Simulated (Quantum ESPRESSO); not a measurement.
# Fe2B: parallel and opposed starts, part 2 of 2

Wanted: the moments of Fe2B and the energy of each order that was tried.

Quantum ESPRESSO 7.5; PBE; plane waves with GBRV 1.5 PBE potentials, no spin-orbit coupling.

So far, absolute magnetization (μB): step 2 (run 1 (ferro ++++)) 8.68; step 3 (start 2: antiferro ++−−) 4.94.

The database entry behind the starting cell differs from later determinations by our own check (0.1 to 0.3 % short, probably kX units), so it need not match the best structure at ambient conditions.

## 4. Run 3, typed as antiferro +−+−

File pw.py:

```python
from ase import Atoms
from ase.calculators.espresso import Espresso, EspressoProfile

atoms = Atoms(['Fe', 'Fe', 'Fe', 'Fe', 'B', 'B'],
    cell=[[-2.5495, 2.5495, 2.12],
         [2.5495, -2.5495, 2.12],
         [2.5495, 2.5495, -2.12]],
    scaled_positions=[[0.167, 0.667, 0.834],
         [0.333, 0.167, 0.5],
         [0.833, 0.333, 0.166],
         [0.667, 0.833, 0.5],
         [0.75, 0.75, 0.0],
         [0.25, 0.25, 0.0]],
    pbc=True,
    magmoms=[2.8, -2.8, 2.8, -2.8, 0.0, 0.0])
input_data = {
    'control': {'calculation': 'scf', 'prefix': 'pwscf', 'outdir': './tmp', 'disk_io': 'nowf', 'tprnfor': True, 'tstress': True},
    'system': {'ecutwfc': 40.0, 'ecutrho': 280.0, 'nbnd': 46, 'occupations': 'smearing', 'smearing': 'fd', 'degauss': 0.00734986, 'nspin': 2},
    'electrons': {'conv_thr': 1.2e-08, 'electron_maxstep': 150, 'mixing_beta': 0.3},
}
atoms.calc = Espresso(
    profile=EspressoProfile(command='mpirun -n 4 pw.x -nk 4', pseudo_dir='pseudo'),
    pseudopotentials={'B': 'b_pbe_v1.4.uspp.F.UPF', 'Fe': 'fe_pbe_v1.5.uspp.F.UPF'},
    input_data=input_data,
    kpts=(8, 8, 8),
    koffset=(0, 0, 0))
atoms.get_potential_energy()
energy = atoms.calc.results['free_energy']
print(f'free energy: {energy:.6f} eV')
print('site moments (muB):', atoms.get_magnetic_moments().round(3))
```

Command:

```
$ OMP_NUM_THREADS=1 python3 pw.py > pw.log
```

The log of the run:

```text
     [... lines left out ...]
free energy: -13799.802071 eV
site moments (muB): [ 1.599 -1.599  1.599 -1.599 -0.    -0.   ]
--- espresso.pwo ---
Program PWSCF v.7.5 starts
     [... lines left out ...]
     number of atoms/cell      =            6
     [... lines left out ...]
     number of electrons       =        70.00
     number of Kohn-Sham states=           46
     kinetic-energy cutoff     =      40.0000  Ry
     charge density cutoff     =     280.0000  Ry
     scf convergence threshold =      1.2E-08
     [... lines left out ...]
      8 Sym. Ops., with inversion, found ( 4 have fractional translation)
     [... lines left out ...]
     number of k points=    95  Fermi-Dirac smearing, width (Ry)=  0.0073
     [... lines left out ...]
     iteration # 15     ecut=    40.00 Ry     beta= 0.30
     [... lines left out ...]
     Magnetic moment per site  (integrated on atomic sphere of radius R)
     atom   1 (R=0.215)  charge= 13.7538  magn=  1.5988
     atom   2 (R=0.215)  charge= 13.7538  magn= -1.5991
     atom   3 (R=0.215)  charge= 13.7538  magn=  1.5988
     atom   4 (R=0.215)  charge= 13.7538  magn= -1.5991
     atom   5 (R=0.209)  charge=  2.0570  magn= -0.0000
     atom   6 (R=0.209)  charge=  2.0570  magn= -0.0000
     [... lines left out ...]
     the Fermi energy is    18.0912 ev
!    total energy              =   -1014.26683323 Ry
     estimated scf accuracy    <          7.5E-09 Ry
     smearing contrib. (-TS)   =      -0.01621659 Ry
     [... lines left out ...]
     total magnetization       =    -0.00 Bohr mag/cell
     absolute magnetization    =     6.94 Bohr mag/cell
     convergence has been achieved in  15 iterations
     [... lines left out ...]
     Total force =     0.009576     Total SCF correction =     0.000115
     [... lines left out ...]
          total   stress  (Ry/bohr**3)                   (kbar)     P=      -70.00
     [... lines left out ...]
```

Wall time 2.3 min (4 MPI ranks of Arm Neoverse N1, shared host); peak memory 0.66 GiB; 9.1 min of CPU time.

Spin moment in the atom's sphere by atom:

| atom | spin moment in the atom's sphere (μB) |
| --- | --- |
| Fe1 | 1.60 |
| Fe2 | -1.60 |
| Fe3 | 1.60 |
| Fe4 | -1.60 |
| B5 | 0.00 |
| B6 | 0.00 |

Read from the output:

```yaml
smearing_term_ts: 0.2206 eV
pressure: -7.000 GPa
magnetization: 0 μB
absolute_magnetization: 6.938 μB
final_state: antiferromagnetic
```

## 5. Run 4 (no spin polarisation)

Changes to pw.py since step 4:

```diff
@@ -13,7 +13,6 @@
          [0.25, 0.25, 0.0]],
-    pbc=True,
-    magmoms=[2.8, -2.8, 2.8, -2.8, 0.0, 0.0])
+    pbc=True)
 input_data = {
     'control': {'calculation': 'scf', 'prefix': 'pwscf', 'outdir': './tmp', 'disk_io': 'nowf', 'tprnfor': True, 'tstress': True},
-    'system': {'ecutwfc': 40.0, 'ecutrho': 280.0, 'nbnd': 46, 'occupations': 'smearing', 'smearing': 'fd', 'degauss': 0.00734986, 'nspin': 2},
+    'system': {'ecutwfc': 40.0, 'ecutrho': 280.0, 'nbnd': 46, 'occupations': 'smearing', 'smearing': 'fd', 'degauss': 0.00734986},
     'electrons': {'conv_thr': 1.2e-08, 'electron_maxstep': 150, 'mixing_beta': 0.3},
@@ -29,2 +28 @@
 print(f'free energy: {energy:.6f} eV')
-print('site moments (muB):', atoms.get_magnetic_moments().round(3))
```

Command:

```
$ OMP_NUM_THREADS=1 python3 pw.py > pw.log
```

The log of the run:

```text
     [... lines left out ...]
free energy: -13799.535118 eV
--- espresso.pwo ---
Program PWSCF v.7.5 starts
     [... lines left out ...]
     number of atoms/cell      =            6
     [... lines left out ...]
     number of electrons       =        70.00
     number of Kohn-Sham states=           46
     kinetic-energy cutoff     =      40.0000  Ry
     charge density cutoff     =     280.0000  Ry
     scf convergence threshold =      1.2E-08
     [... lines left out ...]
     16 Sym. Ops., with inversion, found ( 8 have fractional translation)
     [... lines left out ...]
     number of k points=    59  Fermi-Dirac smearing, width (Ry)=  0.0073
     [... lines left out ...]
     iteration # 11     ecut=    40.00 Ry     beta= 0.30
     [... lines left out ...]
     the Fermi energy is    17.9492 ev
!    total energy              =   -1014.24721256 Ry
     estimated scf accuracy    <          2.9E-09 Ry
     smearing contrib. (-TS)   =      -0.02840270 Ry
     [... lines left out ...]
     convergence has been achieved in  11 iterations
     [... lines left out ...]
     Total force =     0.019773     Total SCF correction =     0.000208
     [... lines left out ...]
          total   stress  (Ry/bohr**3)                   (kbar)     P=     -182.94
     [... lines left out ...]
```

Run time: 36 s. Hardware: 4 MPI ranks; peak memory 0.47 GiB; 2.3 min of CPU time.

This step gave:

```yaml
smearing_term_ts: 0.3864 eV
pressure: -18.29 GPa
final_state: non-magnetic (no spin polarisation)
```

## 6. An input with a fault

As a test, an input with a fault in it is run.

File pw.in:

```
&CONTROL
  calculation = 'scf'
  prefix = 'pwscf'
  outdir = './tmp'
  pseudo_dir = './pseudo'
  disk_io = 'nowf'
  tprnfor = .true.
  tstress = .true.
/
&SYSTEM
  ibrav = 0
  nat = 6
  ntyp = 3
  ecutwfc = 40
  ecutrho = 280
  nbnd = 52
  occupations = 'smearing'
  smearing = 'fd'
  degauss = 0.00734986
  nspin = 2
  starting_magnetization(1) = 0.175
  starting_magnetization(2) = 0
/
&ELECTRONS
  conv_thr = 1.2d-08
  electron_maxstep = 50
  mixing_beta = 0.3
/
ATOMIC_SPECIES
Fe     55.8450 fe_pbe_v1.5.uspp.F.UPF
B      10.8100 b_pbe_v1.4.uspp.F.UPF
CELL_PARAMETERS angstrom
  -2.5495000000    2.5495000000    2.1200000000
   2.5495000000   -2.5495000000    2.1200000000
   2.5495000000    2.5495000000   -2.1200000000
ATOMIC_POSITIONS crystal
Fe      0.1670000000    0.6670000000    0.8340000000
Fe      0.3330000000    0.1670000000    0.5000000000
Fe      0.8330000000    0.3330000000    0.1660000000
Fe      0.6670000000    0.8330000000    0.5000000000
B       0.7500000000    0.7500000000    0.0000000000
B       0.2500000000    0.2500000000    0.0000000000
K_POINTS automatic
8 8 8 0 0 0
```

Command:

```
$ OMP_NUM_THREADS=1 mpirun -n 4 pw.x -nk 4 -in pw.in > pw.out
```

The log of the run:

```text
     [... lines left out ...]
Program PWSCF v.7.5 starts
     Error in routine  card_atomic_species (5010):
     cannot read atomic specie from: CELL_PARAMETERS angstrom
 %%%%%%%%%%%%%%%%%%%%%%%%%%%%%%%%%%%%%%%%%%%%%%%%%%%%%%%%%%%%%%%%%%%%%%%%%%%%%%
     stopping ...
```

Elapsed: 0.54 s, on 4 MPI ranks; peak memory 0.05 GiB.

The program refused the input before any cycle.

The program's message: “card_atomic_species (5010): cannot read atomic specie from: CELL_PARAMETERS angstrom”

The fault put into the input: a wrong number of types.

## 7. The states side by side

An order is kept where moments of 0.15 μB or more survive with the typed signs; meshes match where a doubled cell samples the same k points as the first cell.

Orders:

| start | final state | typed order kept | energy over the lowest (meV a seeded atom) | largest site moment (μB) | net moment (μB a cell of the first run) | mesh matched | CPU time (s) |
| --- | --- | --- | --- | --- | --- | --- | --- |
| ferro ++++ | ferromagnetic | yes | 0 | 1.993 | 7.736 | yes | 334.4 |
| antiferro ++-- | antiferromagnetic | yes | 219.1 | 1.135 | 6.45e-4 | yes | 903.4 |
| antiferro +-+- | antiferromagnetic | yes | 164.9 | 1.599 | 0 | yes | 544.7 |
| no spin polarisation | non-magnetic | - | 231.6 | 0 | 0 | yes | 139.8 |

## 8. Summary of results

```json
{
  "lowest state found": "ferromagnetic (from ferro ++++)",
  "largest site moment": "1.99 μB",
  "next state with moments": "antiferromagnetic, 165 meV a seeded atom higher",
  "state without moments": "232 meV a seeded atom higher"
}
```

What this shows: Only these 4 starts were compared; other wavevectors, canted and longer-period orders were not. A computed site moment is spin alone and hangs on the region that is counted: the program's spheres do not touch and miss the tail of the moment. Measured moments hold any orbital part as well, and belong to the order of the sample, which need not be the order of this run. Energies are free energies at an electronic temperature of 1160 K, which lowers moments and differences where the moments are itinerant.

Calculation against experiment:

| quantity | measured | in the sphere |
| --- | --- | --- |
| moment (Fe) (μB) | 1.9 | 1.99 (+4.9 %) |

Measured values from arxiv:2104.13724 (2021).

Verdict: The moment is off by +4.9 %. No cell relaxation is part of this session.

[Logs and program files are shortened in this print: banners, set-up blocks, solver, clock and traceback lines can be left out without a mark of their own.]

[Logs are printed without paths, hosts, clocks, repeated set-up lines and the standing remarks that a program may print on its own settings, such as how far it seeks lower states.]

[Hosts, paths, dates, database ids (printed as entryN), source tags and the programs' standing remarks are cut or masked in the printed files.]

[Where a cell is said to come from a database of computed structures, the database is the Materials Project.]
